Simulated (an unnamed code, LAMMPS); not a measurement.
# Settings and their price: amorphous film on crystalline C, (111) (192 atoms)

The cell holds 192 atoms: 192 C. Its edges and angles: a = 10.086 Å, b = 8.735 Å, c = 24.600 Å, α = 90.0°, β = 90.0°, γ = 90.0°. It derives from C (diamond C). A 2 x 1 x 2 block of diamond C (a = 3.566 Å) with its (111) planes normal to z; the lower 50 % held fixed, the rest melted at 8000 K for 10 ps and cooled to 500 K at 100 K/ps with the Tersoff potential (Tersoff, Phys. Rev. B 39, 5566 (1989)); then all atoms free for 10 ps at 500 K, under 12 Å of vacuum. Minimised at fixed cell. Regions: crystal, 96 atoms (96 C); amorphous, 96 atoms (96 C). Vacuum lies along c.

Geometry: as in the input.

Reference run: Kohn-Sham DFT, PBE, PAW (set soft_2), plane waves (unnamed code), cutoff 420 eV, k-mesh 1×2×1, gaussian smearing of 0.05 eV.

| Property | Result |
| --- | --- |
| r.m.s. force component | 0.8595 eV/Å |
| spacing of highest filled and lowest empty level | 0.0241 eV |
| SCF cycles | 19 |
| time | 2 min on 4 threads of Intel Xeon Platinum 8488C (Sapphire Rapids), shared host |

Variants, in no order:
A. functional revPBE
B. support functions high
C. k-mesh 2×3×1
D. functional LDA

Q: Order the variants from the smallest to the largest r.m.s. change of the forces.

B, A, C, D.

| variant | Δ force, r.m.s. (meV/Å) | share of r.m.s. force (%) |
| --- | --- | --- |
| B. support functions high | 0.493 | 0.0573 |
| A. functional revPBE | 36.0 | 4.19 |
| C. k-mesh 2×3×1 | 63.8 | 7.43 |
| D. functional LDA | 107 | 12.5 |

The slab bears a dipole and has periodic images along its normal, so a spurious field crosses the vacuum. The main run has no spin polarisation, so any moments at edges, vacancies or dangling bonds can't form in it.

[Hosts, paths, dates, database ids (printed as entryN), source tags and the programs' standing remarks are cut or masked in the printed files.]
